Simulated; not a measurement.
# Calculated records

```
Which settings matter for the resistivity of TaC (Fm-3m)
1.0
     0.00000    2.23788    2.23788
     2.23788    0.00000    2.23788
     2.23788    2.23788    0.00000
Ta C
1 1
Direct
  0.00000 0.00000 0.00000
  0.50000 0.50000 0.50000
# method: DFT PBE, scalar-relativistic, plane waves, PAW; PAW set soft_1
# program: unnamed code
# settings of one run: cutoff 420 eV, 16×16×16 k-mesh, Methfessel-Paxton occupations, smearing width 0.2 eV, 16×16×16 scattering mesh, 4×4×4 q-mesh, PAW set soft 1
# notes: No spin–orbit coupling, which matters for Ta. The Sommerfeld coefficient follows from γ = (π²/3) k_B² N(E_F)(1 + λ) with both spins counted, 2.67 with the factor and 1.48 without (mJ/(mol K²), run with k mesh 16×16×16). In the run quoted no mode is imaginary at the wavevectors of the 4×4×4 mesh; another run of the session found or stopped at an imaginary mode. Only scattering by harmonic phonons counts; impurities, grain boundaries and thermal expansion are left out.
# run: PBE, q 4×4×4, k 16×16×16, scattering 16×16×16 (k mesh 16×16×16)
# coupling constant λ: 0.799
# log mean phonon energy ħω_log: 21.4 meV
# states at the Fermi level: 0.314 states/eV/spin/cell
# resistivity at 300 K: 16.4 μΩ cm
# Drude plasma energy: 8.17 eV
# resistivity times mean free path: 7.09 × 10⁻¹⁶ Ω m²
# Hall coefficient at 300 K: -10 × 10⁻¹¹ m³/C
# change between its two finest scattering meshes: λ 2 %
# time of that run: 24 s
```

```
Which settings matter for the resistivity of Os (P6_3/mmc)
1.0
     2.75163    0.00000    0.00000
    -1.37582    2.38298    0.00000
     0.00000    0.00000    4.35322
Os
2
Direct
  0.33333 0.66667 0.25000
  0.66667 0.33333 0.75000
# method: DFT PBE, scalar-relativistic, plane waves, PAW; PAW set soft_1
# program: unnamed code
# settings of one run: cutoff 420 eV, 24×24×12 k-mesh, Methfessel-Paxton occupations, smearing width 0.2 eV, 24×24×12 scattering mesh, 6×6×3 q-mesh, PAW set soft 1
# cost: 18 runs, 18 min in all on 1 × NVIDIA GB200 with 16 threads of Arm Neoverse V2, shared host (the runs of this entry)
# notes: No spin–orbit coupling, which matters for Os. By the run’s own test, which takes the component that moves most, the resistivity at 300 K moves by 7 % between its two finest scattering meshes, so it is not converged. In the run quoted no mode is imaginary at the wavevectors of the 6×6×3 mesh; another run of the session found or stopped at an imaginary mode. Only scattering by harmonic phonons counts; impurities, grain boundaries and thermal expansion are left out.
# run: PBE, q 6×6×3, k 24×24×12, scattering 24×24×12 (k mesh 24×24×12)
# coupling constant λ: 0.425
# log mean phonon energy ħω_log: 19.3 meV
# states at the Fermi level: 0.616 states/eV/spin/cell
# resistivity at 300 K: 8.61, 8.61, 6.01 μΩ cm (xx, yy, zz)
# Drude plasma energy: 7.93, 7.93, 9.19 eV (xx, yy, zz)
# resistivity times mean free path: 6.45, 6.45, 4.44 × 10⁻¹⁶ Ω m² (xx, yy, zz)
# Hall coefficient at 300 K: 13, 13, 9.0 (field along x, y, z) × 10⁻¹¹ m³/C
# change between its two finest scattering meshes: λ 0 %, resistivity at 300 K 7 %
# time of that run: 2.1 min
```

```
Which settings matter for the resistivity of Pd (Fm-3m)
1.0
     0.00000    1.97227    1.97227
     1.97227    0.00000    1.97227
     1.97227    1.97227    0.00000
Pd
1
Direct
  0.00000 0.00000 0.00000
# method: DFT PBE, scalar-relativistic, plane waves, PAW; PAW set soft_1
# program: unnamed code
# settings of one run: cutoff 420 eV, 20×20×20 k-mesh, Methfessel-Paxton occupations, smearing width 0.2 eV, 20×20×20 scattering mesh, 4×4×4 q-mesh, PAW set soft 1
# notes: The Sommerfeld coefficient follows from γ = (π²/3) k_B² N(E_F)(1 + λ) with both spins counted, 8.80 with the factor and 6.42 without (mJ/(mol K²), run with k mesh 20×20×20). In the run quoted no mode is imaginary at the wavevectors of the 4×4×4 mesh; another run of the session found or stopped at an imaginary mode. Only scattering by harmonic phonons counts; impurities, grain boundaries and thermal expansion are left out.
# run: PBE, q 4×4×4, k 20×20×20, scattering 20×20×20 (k mesh 20×20×20)
# coupling constant λ: 0.371
# log mean phonon energy ħω_log: 12.2 meV
# states at the Fermi level: 1.36 states/eV/spin/cell
# resistivity at 300 K: 9.86 μΩ cm
# Drude plasma energy: 7.13 eV
# resistivity times mean free path: 4.31 × 10⁻¹⁶ Ω m²
# Hall coefficient at 300 K: -3.0 × 10⁻¹¹ m³/C
# change between its two finest scattering meshes: λ 5 %, resistivity at 300 K 5 %
# time of that run: 31 s
```

Measured cost of this study's runs, whether or not they are used above, all on 1 × NVIDIA GB200 (shared by up to 2 runs) with 16 threads of Arm Neoverse V2, shared host:

| run | level | formula | atoms | k-mesh | cutoff | q-mesh | dense mesh | runs | wall time |
| --- | --- | --- | --- | --- | --- | --- | --- | --- | --- |
| SCF | PBE, spin-polarised | Pd | 1 | 8×8×8 | 420 eV | – | – | 1 | 1.2 s |
| cell relaxation | PBE | Pd | 1 | 14×14×14 | 420 eV | – | – | 1 | 2.8 s |
| DFPT phonons and electron-phonon coupling | PBE | Pd | 1 | 8×8×8 to 20×20×20 | 420 eV to 600 eV | 4×4×4 to 6×6×6 | 12×12×12 to 28×28×28 | 8 | 12 to 64 s each |
| DFPT phonons and electron-phonon coupling (altered settings) | PBE | Pd | 1 | 8×8×8 to 12×12×12 | 420 eV | 2×2×2 to 4×4×4 | 12×12×12 to 20×20×20 | 2 | 9.8 to 27 s each |
| SCF | PBE | TaC | 2 | 8×8×8 | 420 eV | – | – | 1 | 0.9 s |
| cell relaxation | PBE | TaC | 2 | 12×12×12 | 420 eV | – | – | 1 | 2.5 s |
| DFPT phonons and electron-phonon coupling | PBE | TaC | 2 | 8×8×8 to 16×16×16 | 420 eV to 600 eV | 4×4×4 | 12×12×12 to 24×24×24 | 8 | 13 to 42 s each |
| DFPT phonons and electron-phonon coupling (altered settings) | PBE | TaC | 2 | 6×6×6 to 12×12×12 | 420 eV | 1×1×1 to 4×4×4 | 8×8×8 to 16×16×16 | 2 | 4.9 to 21 s each |

[Logs are printed without paths, hosts, clocks, repeated set-up lines and the standing remarks that a program may print on its own settings, such as how far it seeks lower states.]

[Hosts, paths, dates, database ids (printed as entryN), source tags and the programs' standing remarks are cut or masked in the printed files.]
